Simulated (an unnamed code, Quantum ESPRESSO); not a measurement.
**PrNd (P-6m2): faulty phonon inputs**

Wanted: the program's answer to mistakes in the inputs for PrNd (P-6m2).

Program: Quantum ESPRESSO 7.5. Level of theory: DFT PBEsol, scalar-relativistic, plane waves, PseudoDojo norm-conserving, 4f in core pseudopotentials. Results are calculated unless marked as measured.

Most raw output is cut from this account.

**1. Set-up**

The structure is hexagonal, space group P-6m2 (No. 187). The conventional cell has a = 3.613 Å, b = 3.613 Å, c = 5.915 Å, α = 90.00°, β = 90.00°, γ = 120.00°. Nearest to Pr lie 6 Pr at 3.61 Å and 6 Nd at 3.62 Å. Nearest to Nd lie 6 Nd at 3.61 Å and 6 Pr at 3.62 Å. Farther neighbours are not listed.

**2. Ground state**

Perturbation theory inherits every error of the wavefunctions, so the threshold is set near the limit of the arithmetic. Occupations are smeared.

File scf.in:

```
&CONTROL
  calculation = 'scf'
  prefix      = 'x'
  outdir      = './tmp'
  pseudo_dir  = './pseudo'
  tprnfor     = .true.
  tstress     = .true.
/
&SYSTEM
  ibrav       = 0
  nat         = 2
  ntyp        = 2
  ecutwfc     = 44.0
  input_dft   = 'pbesol'
  occupations = 'smearing'
  smearing    = 'mv'
  degauss     = 0.02
/
&ELECTRONS
  conv_thr         = 1.0d-12
  mixing_beta      = 0.7
  electron_maxstep = 100
/
ATOMIC_SPECIES
 Pr    140.9077  Pr.upf
 Nd    144.2420  Nd.upf
CELL_PARAMETERS angstrom
     3.613127431    0.000000000    0.000000000
    -1.806563718    3.129060141    0.000000000
     0.000000000    0.000000000    5.915073349
ATOMIC_POSITIONS crystal
 Pr     0.000000000   0.000000000   0.000000000
 Nd     0.333333333   0.666666667   0.500000000
K_POINTS automatic
 9 9 6 0 0 0
```

On the command line:

```console
$ OMP_NUM_THREADS=1 mpirun -n 4 pw.x -nk 4 -in scf.in > scf.out
```

Wall time 6.5 s (4 MPI ranks of Arm Neoverse V2, shared host).

Numbers from this step:

```yaml
volume_per_atom: 33.44 Å³
pressure: -0.02567 GPa
gap_on_the_k_mesh: 0 eV
```

The cell stands at -0.026 GPa, close enough for phonons.

**3. Zone-centre response**

At q = 0 one unit cell holds all displacements; symmetry groups them into irreducible representations that are solved one by one. With smeared occupations no response to a homogeneous field can be asked.

File ph.in:

```
phonons
&INPUTPH
  prefix       = 'x'
  outdir       = './tmp'
  fildyn       = 'g.dyn'
  tr2_ph       = 1.0d-18
  alpha_mix(1) = 0.4
  nmix_ph      = 8
/
0.000000000 0.000000000 0.000000000
```

On the command line:

```console
$ OMP_NUM_THREADS=1 mpirun -n 4 ph.x -nk 4 -in ph.in > ph.out
```

It took 78 s on 4 MPI ranks.

Numbers from this step:

| Property | Result |
| --- | --- |
| largest acoustic frequency at the zone centre before the sum rule | -4.42 cm⁻¹ |
| highest optical zone-centre mode (no LO-TO term) | 90.68 cm⁻¹ |
| lowest optical zone-centre mode | 41.33 cm⁻¹ |

The acoustic modes at Γ come out as far as 4.4 cm⁻¹ from zero, where they should vanish, a small numerical error.

**4. Ground state: a smearing far too narrow for the mesh**

Edit scf.in of step 2 so:

```diff
@@ -16,8 +16,8 @@
   smearing    = 'mv'
-  degauss     = 0.02
+  degauss     = 5.0d-04
 /
 &ELECTRONS
-  conv_thr         = 1.0d-12
+  conv_thr         = 1.0d-10
   mixing_beta      = 0.7
-  electron_maxstep = 100
+  electron_maxstep = 60
 /
```

On the command line:

```console
$ OMP_NUM_THREADS=1 mpirun -n 4 pw.x -nk 4 -in scf.in > scf.out
```

Elapsed: 6.6 s, on 4 MPI ranks.

The program raised no error, yet the settings are not those of a careful run.

The fault: a smearing far too narrow for the mesh; the pressure is -0.129 GPa against -0.02567 GPa in the sound run.

With so few points the Fermi surface is sampled by chance; width and mesh have to be chosen together.

**5. Zone-centre response: a smearing far too narrow for the mesh**

The response is run on the faulty ground state of the step before.

It starts from a fresh copy of the ground state of step 4.

File ph.in:

```
phonons
&INPUTPH
  prefix       = 'x'
  outdir       = './tmp'
  fildyn       = 'b.dyn'
  tr2_ph       = 1.0d-18
  alpha_mix(1) = 0.4
  nmix_ph      = 8
  niter_ph     = 50
/
0.000000000 0.000000000 0.000000000
```

On the command line:

```console
$ OMP_NUM_THREADS=1 mpirun -n 4 ph.x -nk 4 -in ph.in > ph.out
```

Elapsed: 77 s, on 4 MPI ranks.

The program raised no error, yet the settings are not those of a careful run.

The fault: a smearing far too narrow for the mesh; the modes run from -60 to 105 cm⁻¹, where the sound run has -4 to 91 cm⁻¹.

With so few points the Fermi surface is sampled by chance; width and mesh have to be chosen together.

**6. Zone-centre response: a prefix that no ground state has**

It starts from a fresh copy of the ground state of step 2.

File ph.in:

```
phonons
&INPUTPH
  prefix       = 'y'
  outdir       = './tmp'
  fildyn       = 'b.dyn'
  tr2_ph       = 1.0d-18
  alpha_mix(1) = 0.4
  nmix_ph      = 8
/
0.000000000 0.000000000 0.000000000
```

Run time: 0.5 s. Hardware: 4 MPI ranks.

The program refused the input: “Error in routine read_xml_file (1): fatal error reading xml file”.

The fault: a prefix that no ground state has.

prefix and outdir have to be those of the pw.x run.

**7. Summary of results**

* A smearing far too narrow for the mesh (pw.x): ran to the end; the pressure is -0.129 GPa against -0.02567 GPa in the sound run
* A smearing far too narrow for the mesh (ph.x): ran to the end; the modes run from -60 to 105 cm⁻¹, where the sound run has -4 to 91 cm⁻¹
* A prefix that no ground state has (ph.x): refused: Error in routine read_xml_file (1): fatal error reading xml file

What this shows: An error message ends the chain for a prefix that no ground state has. It runs on without an error for a smearing far too narrow for the mesh; there the results, not the exit status, have to be read.

[Host names and launcher messages were left out of these logs when they were recorded.]

[Logs are printed without paths, hosts, clocks, repeated set-up lines and the standing remarks that a program may print on its own settings, such as how far it seeks lower states.]

[Hosts, paths, dates, database ids (printed as entryN), source tags and the programs' standing remarks are cut or masked in the printed files.]
